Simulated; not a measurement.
# Angle-resolved view of monolayer LuBrO, part 4 of 4

How far below the vacuum do the levels of monolayer LuBrO lie, and where along the normal do they sit?

DFT, r2SCAN, plane-wave PAW, default files, scalar-relativistic (the session's first sound run).

So far, ionisation potential, upper face (eV): step 3 (relaxation, r2SCAN) 7.57; step 4 (bands by layer, r2SCAN) 7.57; step 5 (with spin–orbit coupling, r2SCAN spin-orbit) 7.43.

### 6. Maps in the surface zone

This step: DFT, r2SCAN, plane-wave PAW, default files, scalar-relativistic.

Analysers record intensity over the zone at fixed energy, so the same weights are taken on a square grid of wave vectors.

input.yaml reads:

```yaml
crystal:
  lattice:
    - [3.7646, 0.0, 0.0]
    - [0.0, 3.7646, 0.0]
    - [0.0, 0.0, 20.4835656]
  atoms:
    - { symbol: Br, position: [0.0, 0.5, 0.6343055328] }
    - { symbol: Lu, position: [0.5, 0.0, 0.5536862373] }
    - { symbol: O, position: [0.5, 0.5, 0.5] }
    - { symbol: O, position: [0.0, 0.0, 0.5] }
    - { symbol: Lu, position: [0.0, 0.5, 0.4463137627] }
    - { symbol: Br, position: [0.5, 0.0, 0.3656944672] }
kpoints:
  mp_grid: { grid: [8, 8, 1] }
scf:
  occupations: { method: fermi_dirac, width: 0.02 }
  n_extra_bands: 9
hamiltonian:
  xc: r2scan
  pseudopotentials: { kind: paw }
output:
  forces: true
  write_potential: true
  volumetric_format: []
  eigenstates:
    kpoints:
      - [0.3798749, 0.3798749, 0.0]
      - [0.4418874, 0.3798749, 0.0]
      - [-0.4961001, 0.3798749, 0.0]
      - [-0.4340876, 0.3798749, 0.0]
      - [-0.3720751, 0.3798749, 0.0]
      - [-0.3100626, 0.3798749, 0.0]
      # [... 58 more points ...]
      - [0.0, -0.0620125, 0.0]
      - [0.0, 0.0, 0.0]
    e_range: [-3.0, 1.5]
    unfold:
      supercell_matrix: [[1, 0, 0], [0, 1, 0], [0, 0, 1]]
      layers:
        axis: 3
        edges: [0.170416, 0.447062, 0.447162, 0.552838, 0.552938, 0.829583]
```

Run with:

```
$ dft run input.yaml --threads 4 --pin off --max-ram 12288MiB --backend cpu --events-out ev --progress --plain --runs-dir out
```

Numbers of over 12 decimals in the logs are rounded to 6 here.

Log:

```text
[...]
Crystal: 6 atoms, lattice volume = 290.297 Å³
Basis set: ecut = 500 eV, 7379 PW (Γ), exchange–correlation on 120×120×600 points (64 copies of the dense FFT grid, shifted against one another)
Bands: 47, of which v1, the nominal top of the filled ones, is band 38 counted from 1 (37 counted from 0)
Symmetry: 16 space group operations
[...]
k-points: 15 of 64
[...]
SCF iter   1: F=—  HF=-36223.822194 eV  |F-HF|=—  |Δ(HF+E_count)|=         —  Δρ=5.08e-3  dr2=5.75e-2  dr2_τ=1.91e-1  ethr=1.77e-3  ⟨swp⟩=8.4  Hψ=3275  notcnv=0  defer=1
[...]
SCF iter   8: F=-36223.901657 eV  HF=-36223.901657 eV  |F-HF|=3.14e-8  |Δ(HF+E_count)|=   6.92e-7  Δρ=3.22e-6  dr2=4.14e-8  dr2_τ=1.81e-9  ethr=1.32e-10  ⟨swp⟩=20.1  Hψ=6998  notcnv=0
SCF 1 converged in 8 iterations: F = -36223.901657 eV  dr2 = 4.14e-8
[...]
SCF converged after 8 iterations
Free energy (F): -36223.901657 eV
[...]
Internal energy: -36223.901657 eV  (E = F + TS)
E sigma→0 (E₀):  -36223.901657 eV
Fermi energy:    1.165026 eV
[...]
--- Forces (eV/Å), atoms counted from 1 ---
  atom   1  Br    -0.00000000     0.00000000     0.03209266
  atom   2  Lu     0.00000000    -0.00000000     0.01450329
  atom   3  O      0.00000000     0.00000000     0.00000000
  atom   4  O      0.00000000     0.00000000    -0.00000000
  atom   5  Lu     0.00000000    -0.00000000    -0.01450329
  atom   6  Br     0.00000000     0.00000000    -0.03209266
  max |Σ_I F_I| component: 6.94e-18 eV/Å
--- Band table (eV; the first three rows and the last of 15) ---
  k-point 0: bands = [... 34 lower, -1.8471, -1.6891, -1.3798, -1.3798, 3.6896, 3.8778, 5.0192, 5.0401, ... 5 higher]
  k-point 1: bands = [... 34 lower, -1.8294, -1.6411, -1.6256, -1.4171, 4.0726, 4.2919, 5.1716, 5.2855, ... 5 higher]
  k-point 2: bands = [... 34 lower, -1.7700, -1.7219, -1.6923, -1.4586, 4.7528, 4.9137, 5.4505, 5.4604, ... 5 higher]
  k-point 14: bands = [... 34 lower, -1.9214, -1.9214, -1.8568, -1.8568, 4.1967, 4.1967, 5.7434, 5.7434, ... 5 higher]
```

Run time: 23 s. Hardware: 4 threads of Intel Xeon Platinum 8375C at 2.90GHz (Ice Lake), shared host; peak memory 1.4 GiB.

Numbers from this step:

* free energy: -36223.9017 eV
* Fermi energy: 1.165 eV
* gap on the k-mesh: 5.069 eV
* ionisation potential, upper face: 7.574 eV
* upper vacuum level less the lowest empty level (Kohn–Sham affinity): 2.505 eV
* ionisation potential, lower face: 7.574 eV

### 7. Spin texture

This step: DFT, r2SCAN, plane-wave PAW, default files, with spin-orbit coupling.

Spinor states on a small grid round the zone centre. With an inversion centre and no moments every level is a pair of opposite spins, so no net spin is expected.

input.yaml reads:

```yaml
crystal:
  lattice:
    - [3.7646, 0.0, 0.0]
    - [0.0, 3.7646, 0.0]
    - [0.0, 0.0, 20.4835656]
  atoms:
    - { symbol: Br, position: [0.0, 0.5, 0.6343055328] }
    - { symbol: Lu, position: [0.5, 0.0, 0.5536862373] }
    - { symbol: O, position: [0.5, 0.5, 0.5] }
    - { symbol: O, position: [0.0, 0.0, 0.5] }
    - { symbol: Lu, position: [0.0, 0.5, 0.4463137627] }
    - { symbol: Br, position: [0.5, 0.0, 0.3656944672] }
kpoints:
  mp_grid: { grid: [8, 8, 1] }
  band_path:
    path:
      - [-0.2396619, -0.2396619, 0.0]
      - [-0.1797464, -0.2396619, 0.0]
      - [-0.1198309, -0.2396619, 0.0]
      - [-0.0599155, -0.2396619, 0.0]
      - [0.0, -0.2396619, 0.0]
      - [0.0599155, -0.2396619, 0.0]
      # [... 73 more points ...]
      - [0.1797464, 0.2396619, 0.0]
      - [0.2396619, 0.2396619, 0.0]
    npoints: 1
scf:
  occupations: { method: fermi_dirac, width: 0.02 }
  n_extra_bands: 18
hamiltonian:
  xc: r2scan
  pseudopotentials: { kind: paw_fr }
output:
  forces: true
  write_potential: true
  volumetric_format: []
  fatbands: true
magnetization:
  noncollinear: true
  spin_orbit: true
```

Log:

```text
[...]
Crystal: 6 atoms, lattice volume = 290.297 Å³
Basis set: ecut = 500 eV, 7379 PW (Γ), exchange–correlation on 120×120×600 points (64 copies of the dense FFT grid, shifted against one another)
Bands: 94, of which v1, the nominal top of the filled ones, is band 76 counted from 1 (75 counted from 0)
Symmetry: 16 space group operations + 16 with time reversal
[...]
k-points: 15 of 64
Projection manifold: j_resolved (fully-relativistic pseudo-atomic orbitals)
[...]
SCF iter   1: F=—  HF=-36172.269676 eV  |F-HF|=—  |Δ(HF+E_count)|=         —  Δρ=7.14e-2  dr2=1.92e1  dr2_τ=3.45e-1  dr2_m=0.00e0 (ungated)  ethr=3.10e-3  |M|=0.00e0 ∫|m|=0.00e0 μB  |m|>n=0.0e0 m-floor=0.0e0 τ_xc=0.0e0  β_m=0.30  ⟨swp⟩=7.2  Hψ=3649  notcnv=0  defer=16
[...]
SCF iter  10: F=-36167.304023 eV  HF=-36167.304023 eV  |F-HF|=5.09e-9  |Δ(HF+E_count)|=   1.07e-8  Δρ=1.30e-6  dr2=6.02e-9  dr2_τ=7.30e-11  dr2_m=0.00e0 (ungated)  ethr=1.32e-10  |M|=0.00e0 ∫|m|=0.00e0 μB  |m|>n=0.0e0 m-floor=0.0e0 τ_xc=0.0e0  ⟨swp⟩=10.6  Hψ=5394  notcnv=0
SCF 1 converged in 10 iterations: F = -36167.304023 eV  dr2 = 6.02e-9
[...]
SCF converged after 10 iterations
Magnetization: |M| = 0.0000 μB,  M = (+0.0000, +0.0000, +0.0000) μB
Absolute magnetization: 0.0000 μB (∫|m|)
  site 0: m = (+0.0000, +0.0000, +0.0000) μB, |m| = 0.0000 μB  (R = 1.29 Å)
  site 1: m = (+0.0000, +0.0000, +0.0000) μB, |m| = 0.0000 μB  (R = 0.90 Å)
  site 2: m = (+0.0000, +0.0000, +0.0000) μB, |m| = 0.0000 μB  (R = 0.90 Å)
  site 3: m = (+0.0000, +0.0000, +0.0000) μB, |m| = 0.0000 μB  (R = 0.90 Å)
  site 4: m = (+0.0000, +0.0000, +0.0000) μB, |m| = 0.0000 μB  (R = 0.90 Å)
  site 5: m = (+0.0000, +0.0000, +0.0000) μB, |m| = 0.0000 μB  (R = 1.29 Å)
Free energy (F): -36167.304023 eV
[...]
Internal energy: -36167.304023 eV  (E = F + TS)
E sigma→0 (E₀):  -36167.304023 eV
Fermi energy:    1.223183 eV
[...]
--- Forces (eV/Å), atoms counted from 1 ---
  atom   1  Br    -0.00000000     0.00000000     0.02751701
  atom   2  Lu     0.00000000     0.00000000    -0.00861118
  atom   3  O      0.00000000    -0.00000000    -0.00000000
  atom   4  O      0.00000000    -0.00000000    -0.00000000
  atom   5  Lu     0.00000000     0.00000000     0.00861118
  atom   6  Br     0.00000000     0.00000000    -0.02751701
  max |Σ_I F_I| component: 1.28e-16 eV/Å
--- Band table (eV; the first three rows and the last of 15) ---
  k-point 0: bands = [... 72 lower, -1.3933, -1.3933, -1.2409, -1.2409, 3.6865, 3.6865, 3.8722, 3.8722, ... 14 higher]
  k-point 1: bands = [... 72 lower, -1.5323, -1.5323, -1.3376, -1.3376, 4.0586, 4.0586, 4.2933, 4.2933, ... 14 higher]
  k-point 2: bands = [... 72 lower, -1.6008, -1.6008, -1.3844, -1.3844, 4.6992, 4.6992, 4.9426, 4.9426, ... 14 higher]
  k-point 14: bands = [... 72 lower, -1.7264, -1.7264, -1.7264, -1.7264, 4.1759, 4.1759, 4.1759, 4.1759, ... 14 higher]
```

It took 4.1 min on 4 threads; peak memory 4 GiB; 16 min of CPU time.

Numbers from this step:

| Item | Value |
| --- | --- |
| free energy | -36167.3040 eV |
| Fermi energy | 1.223 eV |
| gap on the k-mesh | 4.927 eV |
| ionisation potential, upper face | 7.435 eV |
| upper vacuum level less the lowest empty level (Kohn–Sham affinity) | 2.507 eV |
| ionisation potential, lower face | 7.435 eV |

The spin that the program lists for each member of a degenerate pair is arbitrary, and the pair's sum vanishes, so no texture is drawn.

### 8. Summary of results

```
ionisation potential          : 7.57 eV
electron affinity (Kohn–Sham) : 2.50 eV
```

What this shows: The valence top of monolayer LuBrO lies 7.57 eV below the vacuum and the lowest empty level 2.50 eV without spin–orbit coupling (7.43 and 2.51 eV with it). The gap on the path is direct at Γ. The scalar-relativistic gap is 0.31 eV wider than in the crystal as given, the usual direction, since the bands that disperse along the stacking narrow in few sheets; relaxation of the sheet may add to it. At 21.2 eV the valence spectrum has its highest listed peaks within 10.8 eV at 0.5 eV (Br 4p), 1.6 eV (Br 4p), 2.2 eV (Br 4p) and 3.1 eV (O 2p). At 1486.7 eV the valence spectrum has its highest listed peak within 13 eV at 2.2 eV (Lu 4f). The shell named is the one with most of the intensity, cross sections included, not always the one with most states there. With spin-orbit coupling on, the ionisation potential moves from 7.57 to 7.43 eV. The affinity uses the Kohn–Sham gap, which is too small, so the true affinity is lower and the true ionisation potential usually higher.

[Logs are printed without paths, hosts, clocks, repeated set-up lines and the standing remarks that a program may print on its own settings, such as how far it seeks lower states.]

[Hosts, paths, dates, database ids (printed as entryN), source tags and the programs' standing remarks are cut or masked in the printed files.]

[Maps of the electrostatic potential energy from the program leave out the sawtooth potential of an applied field or a dipole correction, so their vacuum need not be flat; work functions include it.]
